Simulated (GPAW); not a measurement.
## Local fields in the dielectric function of Cs2AgBiBr6 (Fm-3m)

Wanted: the dielectric function of Cs2AgBiBr6 (Fm-3m), with cost.

Method: LDA and many-body steps on it, plane waves, in GPAW 26.7.0.

## Step 1: Starting point

Symmetry: Fm-3m, No. 225, cubic system. The conventional cell has a = 11.232 Å, b = 11.232 Å, c = 11.232 Å, α = 90.00°, β = 90.00°, γ = 90.00°. Cs has 12 Br at 3.97 Å nearest. Ag has 6 Br at 2.80 Å nearest. Bi has 6 Br at 2.81 Å nearest. Nearest to Br lie 1 Ag at 2.80 Å and 1 Bi at 2.81 Å and 4 Cs at 3.97 Å. Farther neighbours and most contacts between anions are not listed.

Coordinates:

```cif
data_structure
_symmetry_space_group_name_H-M 'Fm-3m'
_symmetry_Int_Tables_number 225
_cell_length_a 11.2322
_cell_length_b 11.2322
_cell_length_c 11.2322
_cell_angle_alpha 90.000
_cell_angle_beta 90.000
_cell_angle_gamma 90.000
_cell_volume 1417.08
loop_
_atom_site_label
_atom_site_type_symbol
_atom_site_symmetry_multiplicity
_atom_site_Wyckoff_symbol
_atom_site_fract_x
_atom_site_fract_y
_atom_site_fract_z
_atom_site_occupancy
Cs1 Cs 8 c 0.25000 0.75000 0.75000 1
Ag1 Ag 4 b 0.50000 0.00000 0.00000 1
Bi1 Bi 4 a 0.00000 0.00000 0.00000 1
Br1 Br 24 e 0.50000 0.75055 0.00000 1
```

The cell and positions come from the Crystallography Open Database and are kept as given unless a step says otherwise. Spin-orbit coupling is left out unless a step names it.

## Step 2: Empty states on the mesh, 4×4×4 mesh, 471 bands

This step: GPAW 26.7.0; DFT, LDA, plane waves, PAW.

The sums over transitions need many empty states on a uniform mesh; this step solves for them.

The input, run.py:

```python
import json
import numpy as np
from gpaw.mpi import world
from gpaw import GPAW

calc = GPAW('gs.gpw').fixed_density(kpts={'size': (4, 4, 4), 'gamma': True},
    nbands=549,
    convergence={'bands': 471},
    txt='nscf.txt')
calc.write('full.gpw', mode='all')
res = {}
kpts = calc.get_ibz_k_points()
res['kpts'] = kpts
res['eigenvalues'] = [calc.get_eigenvalues(kpt=k) for k in range(len(kpts))]
res['n_electrons'] = calc.get_number_of_electrons()

if world.rank == 0:
    with open('result.json', 'w') as f:
        json.dump(res, f, default=lambda x: x.tolist())
```

Command:

```bash
> mpirun -n 4 gpaw python run.py
```

Numbers of over 12 decimals in the logs are rounded to 6 here.

Log:

```text
Diagonalizing LCAO Hamiltonian
Converting LCAO to pw mode
convergence criteria:
- Maximum integral of absolute [eigenst]ate change: 4e-08 eV^2 / valence electron
maximum number of iterations: 100

SCF iterations
|iter     |     time |      energy | eigst |  dens |
|iter:   1|  |             | +4.15 |       |
|iter:   2|  |             | +2.99 |       |
|iter:   3|  |             | +1.87 |       |
[...]
|iter:  17|  |             | -7.02 |       |
|iter:  18|  |             | -7.31 |       |
|iter:  19|  |             | -7.49c|       |
SCF steps: 19
  __  _  _
 | _ |_)|_||  |
 |__||  | ||/\| - 26.7.0

Input parameters:
  mode=PW(ecut=450.000000),
  convergence={'bands': 471},
  gpts=array([40, 40, 40]),
  kpts=MonkhorstPack(size=(4, 4, 4), gamma=True),
  maxiter=100,
  nbands=549,
  occupations=Occupations(name='fermi-dirac', width=0.001, fixmagmom=False),
  parallel={},
  xc=XC(name='LDA')
# Writing to full.gpw (mode='all')
  [... matrices ...]

timing:  # [seconds]
  Total: 0.403  # ━━━━━━━━━━━━━━━━━━━━━━━━━━━━━━━━━━━━━━━━━━━━━━━━━━━━━━━━━━━
```

Elapsed: 5.8 min, on 4 MPI ranks of Intel Xeon Platinum 8375C at 2.90GHz (Ice Lake), shared host; peak memory 2.5 GiB.

This step gave:

```
gap                                                           : 1.078 eV
k of the valence top                                          : 0.5, 0.5, 0
k of the conduction bottom                                    : 0.5, 0.5, 0.5
least direct gap                                              : 2.312 eV
k points computed                                             : 8
lowest point of the top converged band, above the valence top : 60.8422 eV
```

On this mesh the gap is 1.078 eV.

## Step 3: RPA response

The response function is computed on a frequency grid, with local fields up to the given cutoff.

This step: linear response, RPA, on LDA, plane waves, PAW.

The input, run.py:

```python
import json
import numpy as np
from gpaw.mpi import world
from gpaw.response.df import DielectricFunction

df = DielectricFunction('full.gpw',
    ecut=50,
    nbands=471,
    eta=0.2,
    frequencies={'type': 'nonlinear', 'domega0': 0.05, 'omega2': 10.0},
    intraband=False,
    txt='df.txt')
res = {'optical': {}, 'eels': []}
for d in 'x':
    y0, y = df.get_dielectric_function(direction=d, xc='RPA', filename=None)
    res['optical'][d] = [y0.real, y0.imag, y.real, y.imag]
res['w'] = df.get_frequencies()
for q_c in [[0.25, 0, 0], [0.5, 0, 0], [0.75, 0, 0], [1.25, 0, 0]]:
    res['eels'].append(df.get_eels_spectrum(q_c=q_c, xc='RPA', filename=None))

if world.rank == 0:
    with open('result.json', 'w') as f:
        json.dump(res, f, default=lambda x: x.tolist())
```

Command:

```bash
> mpirun -n 4 gpaw python run.py
```

Log:

```text
Using integrator: PointIntegrator
NonLinearFrequencyDescriptor(from 0.000 to 116.569 eV, 401 points)
Nonperiodic BCs:  [False False False]
Using integrator: PointIntegrator
NonLinearFrequencyDescriptor(from 0.000 to 116.569 eV, 401 points)
Nonperiodic BCs:  [False False False]

Calculating chi0 body with:
    Ground state adapter containing:
    Number of spins: 1
    Number of kpoints: 64
    Number of irreducible kpoints: 8
    Number of completely occupied states: 46
    Number of partially occupied states: 46
    Occupied states memory: 44.921875 M / cpu

    Linear response parametrization:
    q_c: [0.0, 0.0, 0.0]
    Number of frequency points: 401
    Planewave cutoff: 50.0
    Number of bands: 471
    Number of planewaves: 283
    Broadening (eta): 0.2
    comm.size: 4
    kncomm.size: 4
    blockcomm.size: 1

    Memory estimate of potentially large arrays:
        chi0_wGG: 490.046524 M / cpu
Integrating chi0 body.

Symmetries of q_c:
    Direct symmetries (Uq -> q): 48
    Indirect symmetries (TUq -> q): 0
In total 48 allowed symmetries.

  [... matrices ...]
8 groups of equivalent kpoints. 87.5% reduction.

Integral kind: spectral function

Calculating chi0 optical extensions with:
    Ground state adapter containing:
    Number of spins: 1
    Number of kpoints: 64
    Number of irreducible kpoints: 8
    Number of completely occupied states: 46
    Number of partially occupied states: 46
    Occupied states memory: 44.921875 M / cpu

    Linear response parametrization:
    Number of frequency points: 401
    Planewave cutoff: 50.0
    Number of bands: 471
    Number of planewaves: 283
    Broadening (eta): 0.2
Integrating chi0 head and wings.

Symmetries of q_c:
    Direct symmetries (Uq -> q): 48
    Indirect symmetries (TUq -> q): 0
In total 48 allowed symmetries.

  [... matrices ...]
8 groups of equivalent kpoints. 87.5% reduction.

Integral kind: spectral function wings

Calculating chi0 body with:
    Ground state adapter containing:
    Number of spins: 1
    Number of kpoints: 64
    Number of irreducible kpoints: 8
    Number of completely occupied states: 46
    Number of partially occupied states: 46
    Occupied states memory: 44.921875 M / cpu

    Linear response parametrization:
    q_c: [0.25, 0.0, 0.0]
    Number of frequency points: 401
    Planewave cutoff: 50.0
    Number of bands: 471
    Number of planewaves: 289
    Broadening (eta): 0.2
    comm.size: 4
    kncomm.size: 4
    blockcomm.size: 1

    Memory estimate of potentially large arrays:
        chi0_wGG: 511.046158 M / cpu
Integrating chi0 body.

Symmetries of q_c:
    Direct symmetries (Uq -> q): 6
    Indirect symmetries (TUq -> q): 0
In total 6 allowed symmetries.

  [... matrices ...]
20 groups of equivalent kpoints. 68.75% reduction.

Integral kind: spectral function

[... 3 further calls ...]
```

It took 6.8 min on 4 MPI ranks; peak memory 8.2 GiB; 27 min of CPU time.

This step gave:

* ε at zero frequency: 5.227
* the same without local fields: 6.014

The static value is 5.23.

The ε₂ has structure finer than the step of the table below, so its rows give means over 2 eV, whole bins alone (the curve runs from 0 to 39.8 eV). Peaks (eV: height): xx, no local fields 2.8: 7.01, 7.0: 4.00, 13.4: 2.87; xx, local fields 3.0: 5.96, 7.0: 3.25.

RPA, broadening 0.2 eV. The ε₂ by photon energy; means over each step:

| photon energy (eV) | xx, no local fields | xx, local fields |
| --- | --- | --- |
| 2 | 2.77 | 2.27 |
| 4 | 4.04 | 3.72 |
| 6 | 2.55 | 2.14 |
| 8 | 3.27 | 2.56 |
| 10 | 2.77 | 2.02 |
| 12 | 2.15 | 1.44 |
| 14 | 2.24 | 1.32 |
| 16 | 1.01 | 1.07 |
| 18 | 0.602 | 0.730 |
| 20 | 0.465 | 0.486 |
| 22 | 0.344 | 0.459 |
| 24 | 0.241 | 0.378 |
| 26 | 0.230 | 0.367 |
| 28 | 0.143 | 0.287 |
| 30 | 0.110 | 0.235 |
| 32 | 0.0886 | 0.186 |
| 34 | 0.0677 | 0.154 |
| 36 | 0.0558 | 0.114 |
| 38 | 0.0482 | 0.0938 |

Optical limit, local fields. Table of loss function, xx by energy loss; read off at these points:

energy loss (eV), loss function, xx and a bar:
```
      0.0       0.00 
      1.0       0.01 
      2.0       0.02 
      3.0       0.11 ###
      4.0       0.24 #####
      5.0       0.27 ######
      5.4       0.32 #######
      6.0       0.18 ####
      7.0       0.22 #####
      8.0       0.35 ########
      9.0       0.39 #########
     10.0       0.37 #########
     11.0       0.52 ############
     12.0       0.57 #############
     13.0       0.60 ##############
     14.0       0.62 ##############
     15.0       0.67 ###############
     15.6       0.91 #####################
     16.0       0.83 ###################
     17.0       0.96 ######################
     18.0       1.12 #########################
     18.8       1.32 ##############################
     19.0       1.30 #############################
     20.0       0.93 #####################
     21.0       0.87 ####################
     22.0       0.83 ###################
     23.0       0.85 ###################
     24.0       0.71 ################
     25.0       0.67 ###############
     26.0       0.75 #################
     27.0       0.74 #################
     28.0       0.58 #############
     29.0       0.57 #############
     30.0       0.50 ###########
     31.0       0.45 ##########
     32.0       0.37 ########
     33.0       0.36 ########
     34.0       0.32 #######
     35.0       0.24 #####
     36.0       0.21 #####
     37.0       0.18 ####
     38.0       0.16 ####
     39.0       0.15 ###
```

RPA, local fields; q along the first reciprocal vector. -Im 1/eps(q) against energy loss; read off at these points:

| energy loss (eV) | q = 0.242 1/A | q = 0.484 1/A | q = 0.727 1/A | q = 1.211 1/A |
| --- | --- | --- | --- | --- |
| 0.0 | 0 | 0 | 0 | 0 |
| 2.0 | 0.0127 | 0.00611 | 0.00358 | 0.00232 |
| 4.0 | 0.178 | 0.0719 | 0.0316 | 0.0190 |
| 6.0 | 0.193 | 0.239 | 0.106 | 0.0426 |
| 8.0 | 0.327 | 0.287 | 0.247 | 0.134 |
| 10.0 | 0.356 | 0.352 | 0.294 | 0.176 |
| 12.0 | 0.557 | 0.497 | 0.416 | 0.261 |
| 14.0 | 0.591 | 0.536 | 0.445 | 0.270 |
| 16.0 | 0.776 | 0.669 | 0.569 | 0.342 |
| 18.0 | 1.05 | 0.924 | 0.773 | 0.417 |
| 18.8 | 1.29 | 1.07 | 0.843 | 0.443 |
| 20.0 | 0.926 | 0.936 | 0.858 | 0.558 |
| 22.0 | 0.822 | 0.834 | 0.852 | 0.620 |
| 23.2 | 0.901 | 0.931 | 0.970 | 0.814 |
| 24.0 | 0.722 | 0.787 | 0.860 | 0.781 |
| 26.0 | 0.788 | 0.855 | 0.912 | 0.879 |
| 28.0 | 0.587 | 0.633 | 0.710 | 0.807 |
| 30.0 | 0.467 | 0.457 | 0.464 | 0.601 |
| 32.0 | 0.361 | 0.346 | 0.353 | 0.452 |
| 34.0 | 0.314 | 0.308 | 0.311 | 0.373 |
| 36.0 | 0.215 | 0.219 | 0.222 | 0.29 |
| 38.0 | 0.173 | 0.182 | 0.192 | 0.228 |

## Step 4: ALDA response

This step: linear response, ALDA, on LDA, plane waves, PAW.

run.py: that of step 3 with these lines changed.

```diff
@@ -14,7 +14,7 @@
 for d in 'x':
-    y0, y = df.get_dielectric_function(direction=d, xc='RPA', filename=None)
+    y0, y = df.get_dielectric_function(direction=d, xc='ALDA', filename=None)
     res['optical'][d] = [y0.real, y0.imag, y.real, y.imag]
 res['w'] = df.get_frequencies()
-for q_c in [[0.25, 0, 0], [0.5, 0, 0], [0.75, 0, 0], [1.25, 0, 0]]:
-    res['eels'].append(df.get_eels_spectrum(q_c=q_c, xc='RPA', filename=None))
+for q_c in [[0.75, 0, 0]]:
+    res['eels'].append(df.get_eels_spectrum(q_c=q_c, xc='ALDA', filename=None))
```

Command:

```bash
> mpirun -n 4 gpaw python run.py
```

Log:

```text
Using integrator: PointIntegrator
NonLinearFrequencyDescriptor(from 0.000 to 116.569 eV, 401 points)
Nonperiodic BCs:  [False False False]
Using integrator: PointIntegrator
NonLinearFrequencyDescriptor(from 0.000 to 116.569 eV, 401 points)
Nonperiodic BCs:  [False False False]

Calculating chi0 body with:
    Ground state adapter containing:
    Number of spins: 1
    Number of kpoints: 64
    Number of irreducible kpoints: 8
    Number of completely occupied states: 46
    Number of partially occupied states: 46
    Occupied states memory: 44.921875 M / cpu

    Linear response parametrization:
    q_c: [0.0, 0.0, 0.0]
    Number of frequency points: 401
    Planewave cutoff: 50.0
    Number of bands: 471
    Number of planewaves: 283
    Broadening (eta): 0.2
    comm.size: 4
    kncomm.size: 4
    blockcomm.size: 1

    Memory estimate of potentially large arrays:
        chi0_wGG: 490.046524 M / cpu
Integrating chi0 body.

Symmetries of q_c:
    Direct symmetries (Uq -> q): 48
    Indirect symmetries (TUq -> q): 0
In total 48 allowed symmetries.

  [... matrices ...]
8 groups of equivalent kpoints. 87.5% reduction.

Integral kind: spectral function

Calculating chi0 optical extensions with:
    Ground state adapter containing:
    Number of spins: 1
    Number of kpoints: 64
    Number of irreducible kpoints: 8
    Number of completely occupied states: 46
    Number of partially occupied states: 46
    Occupied states memory: 44.921875 M / cpu

    Linear response parametrization:
    Number of frequency points: 401
    Planewave cutoff: 50.0
    Number of bands: 471
    Number of planewaves: 283
    Broadening (eta): 0.2
Integrating chi0 head and wings.

Symmetries of q_c:
    Direct symmetries (Uq -> q): 48
    Indirect symmetries (TUq -> q): 0
[...]
RSHE of atom 1
      (l,m)   max weight  avg weight  included
[...]
In total: 1.000000 of the surface norm square is covered on average
      In total: 1.000000 of the surface norm square could be covered on average

    RSHE of atom 2
      (l,m)   max weight  avg weight  included
[...]
[... further lines of this kind ...]
      In total: 1.000000 of the surface norm square is covered on average
      In total: 1.000000 of the surface norm square could be covered on average

[...]
(4,-2)  0.00000000  0.00000000  yes
      (4,-1)  0.00000000  0.00000000  yes
[...]
[... further lines of this kind ...]
[...]
[... matrices ...]

Calculating chi0 body with:
    Ground state adapter containing:
    Number of spins: 1
    Number of kpoints: 64
    Number of irreducible kpoints: 8
    Number of completely occupied states: 46
    Number of partially occupied states: 46
    Occupied states memory: 44.921875 M / cpu

    Linear response parametrization:
    q_c: [0.75, 0.0, 0.0]
    Number of frequency points: 401
    Planewave cutoff: 50.0
    Number of bands: 471
    Number of planewaves: 289
    Broadening (eta): 0.2
    comm.size: 4
    kncomm.size: 4
    blockcomm.size: 1

    Memory estimate of potentially large arrays:
        chi0_wGG: 511.046158 M / cpu
Integrating chi0 body.

Symmetries of q_c:
    Direct symmetries (Uq -> q): 6
    Indirect symmetries (TUq -> q): 0
In total 6 allowed symmetries.

  [... matrices ...]
20 groups of equivalent kpoints. 68.75% reduction.

Integral kind: spectral function

Calculating ALDA kernel
Calculating f(G)
    Calculating PAW corrections

[...]
RSHE of atom 8
      (l,m)   max weight  avg weight  included
      In total: 1.000000 of the surface norm square is covered on average
      In total: 1.000000 of the surface norm square could be covered on average

    RSHE of atom 9
      (l,m)   max weight  avg weight  included
      In total: 1.000000 of the surface norm square is covered on average
      In total: 1.000000 of the surface norm square could be covered on average
```

The job ended after 3.4 min (4 MPI ranks; peak memory 8.3 GiB).

Numbers from this step:

| Quantity | Value |
| --- | --- |
| ε at zero frequency | 5.413 |
| the same without local fields | 6.014 |

The static value is 5.41.

ALDA, broadening 0.2 eV. The ε₂ by photon energy; read off at these points:

| photon energy (eV) | xx, no local fields | xx, local fields |
| --- | --- | --- |
| 0.0 | 0 | 0 |
| 1.0 | 0.188 | 0.162 |
| 2.0 | 1.52 | 1.23 |
| 2.8 | 7.01 | 6.09 |
| 3.0 | 6.92 | 6.14 |
| 4.0 | 3.68 | 3.61 |
| 5.0 | 2.41 | 2.33 |
| 6.0 | 1.89 | 1.70 |
| 6.8 | 3.83 | 3.54 |
| 7.0 | 4.00 | 3.53 |
| 8.0 | 3.12 | 2.62 |
| 9.0 | 2.84 | 2.10 |
| 10.0 | 3.05 | 2.30 |
| 11.0 | 2.18 | 1.87 |
| 12.0 | 2.03 | 1.53 |
| 13.0 | 2.79 | 1.52 |
| 13.4 | 2.87 | 1.47 |
| 14.0 | 2.20 | 1.54 |
| 15.0 | 1.42 | 1.45 |
| 16.0 | 1.07 | 1.07 |
| 17.0 | 0.767 | 0.931 |
| 18.0 | 0.615 | 0.738 |
| 19.0 | 0.451 | 0.508 |
| 20.0 | 0.495 | 0.506 |
| 21.0 | 0.429 | 0.506 |
| 22.0 | 0.354 | 0.463 |
| 23.0 | 0.264 | 0.440 |
| 24.0 | 0.233 | 0.361 |
| 25.0 | 0.257 | 0.366 |
| 26.0 | 0.24 | 0.330 |
| 27.0 | 0.168 | 0.310 |
| 28.0 | 0.146 | 0.270 |
| 29.0 | 0.130 | 0.239 |
| 30.0 | 0.105 | 0.195 |
| 31.0 | 0.101 | 0.181 |
| 32.0 | 0.0889 | 0.154 |
| 33.0 | 0.0808 | 0.148 |
| 34.0 | 0.0651 | 0.122 |
| 35.0 | 0.0620 | 0.101 |
| 36.0 | 0.0547 | 0.0906 |
| 37.0 | 0.0503 | 0.0793 |
| 38.0 | 0.0480 | 0.0732 |
| 39.0 | 0.0424 | 0.0655 |

## Step 5: RPA response, local-field cutoff (4×4×4 mesh, 471 bands, screening to 5 eV, broadening 0.2 eV)

This step: linear response, RPA, on LDA, plane waves, PAW.

run.py: that of step 4 with these lines changed.

```diff
@@ -6,3 +6,3 @@
 df = DielectricFunction('full.gpw',
-    ecut=50,
+    ecut=5,
     nbands=471,
@@ -14,3 +14,3 @@
 for d in 'x':
-    y0, y = df.get_dielectric_function(direction=d, xc='ALDA', filename=None)
+    y0, y = df.get_dielectric_function(direction=d, xc='RPA', filename=None)
     res['optical'][d] = [y0.real, y0.imag, y.real, y.imag]
@@ -18,3 +18,3 @@
 for q_c in [[0.75, 0, 0]]:
-    res['eels'].append(df.get_eels_spectrum(q_c=q_c, xc='ALDA', filename=None))
+    res['eels'].append(df.get_eels_spectrum(q_c=q_c, xc='RPA', filename=None))
```

Command:

```bash
> mpirun -n 4 gpaw python run.py
```

Log:

```text
Using integrator: PointIntegrator
NonLinearFrequencyDescriptor(from 0.000 to 116.569 eV, 401 points)
Nonperiodic BCs:  [False False False]
Using integrator: PointIntegrator
NonLinearFrequencyDescriptor(from 0.000 to 116.569 eV, 401 points)
Nonperiodic BCs:  [False False False]

Calculating chi0 body with:
    Ground state adapter containing:
    Number of spins: 1
    Number of kpoints: 64
    Number of irreducible kpoints: 8
    Number of completely occupied states: 46
    Number of partially occupied states: 46
    Occupied states memory: 44.921875 M / cpu

    Linear response parametrization:
    q_c: [0.0, 0.0, 0.0]
    Number of frequency points: 401
    Planewave cutoff: 5.0
    Number of bands: 471
    Number of planewaves: 15
    Broadening (eta): 0.2
    comm.size: 4
    kncomm.size: 4
    blockcomm.size: 1

    Memory estimate of potentially large arrays:
        chi0_wGG: 1.376724 M / cpu
Integrating chi0 body.

Symmetries of q_c:
    Direct symmetries (Uq -> q): 48
    Indirect symmetries (TUq -> q): 0
In total 48 allowed symmetries.

  [... matrices ...]
8 groups of equivalent kpoints. 87.5% reduction.

Integral kind: spectral function

Calculating chi0 optical extensions with:
    Ground state adapter containing:
    Number of spins: 1
    Number of kpoints: 64
    Number of irreducible kpoints: 8
    Number of completely occupied states: 46
    Number of partially occupied states: 46
    Occupied states memory: 44.921875 M / cpu

    Linear response parametrization:
    Number of frequency points: 401
    Planewave cutoff: 5.0
    Number of bands: 471
    Number of planewaves: 15
    Broadening (eta): 0.2
Integrating chi0 head and wings.

Symmetries of q_c:
    Direct symmetries (Uq -> q): 48
    Indirect symmetries (TUq -> q): 0
In total 48 allowed symmetries.

  [... matrices ...]
8 groups of equivalent kpoints. 87.5% reduction.

Integral kind: spectral function wings

Calculating chi0 body with:
    Ground state adapter containing:
    Number of spins: 1
    Number of kpoints: 64
    Number of irreducible kpoints: 8
    Number of completely occupied states: 46
    Number of partially occupied states: 46
    Occupied states memory: 44.921875 M / cpu

    Linear response parametrization:
    q_c: [0.75, 0.0, 0.0]
    Number of frequency points: 401
    Planewave cutoff: 5.0
    Number of bands: 471
    Number of planewaves: 11
    Broadening (eta): 0.2
    comm.size: 4
    kncomm.size: 4
    blockcomm.size: 1

    Memory estimate of potentially large arrays:
        chi0_wGG: 0.740372 M / cpu
Integrating chi0 body.

Symmetries of q_c:
    Direct symmetries (Uq -> q): 6
    Indirect symmetries (TUq -> q): 0
In total 6 allowed symmetries.

  [... matrices ...]
20 groups of equivalent kpoints. 68.75% reduction.

Integral kind: spectral function
```

Wall time 2.5 min (4 MPI ranks); peak memory 3.9 GiB; 9.9 min of CPU time.

Numbers from this step:

```
ε at zero frequency           : 5.740
the same without local fields : 6.014
```

The static value is 5.74.

(Continued in part 2 of 2.)

[Paths, hosts, dates, memory and timing lines, banners, echoed tables and standing remarks are left out of the program output.]

[Logs are printed without paths, hosts, clocks, repeated set-up lines and the standing remarks that a program may print on its own settings, such as how far it seeks lower states.]

[Runs of the session that timed out or met a known fault of the program may be left out.]

[Hosts, paths, dates, database ids (printed as entryN), source tags and the programs' standing remarks are cut or masked in the printed files.]
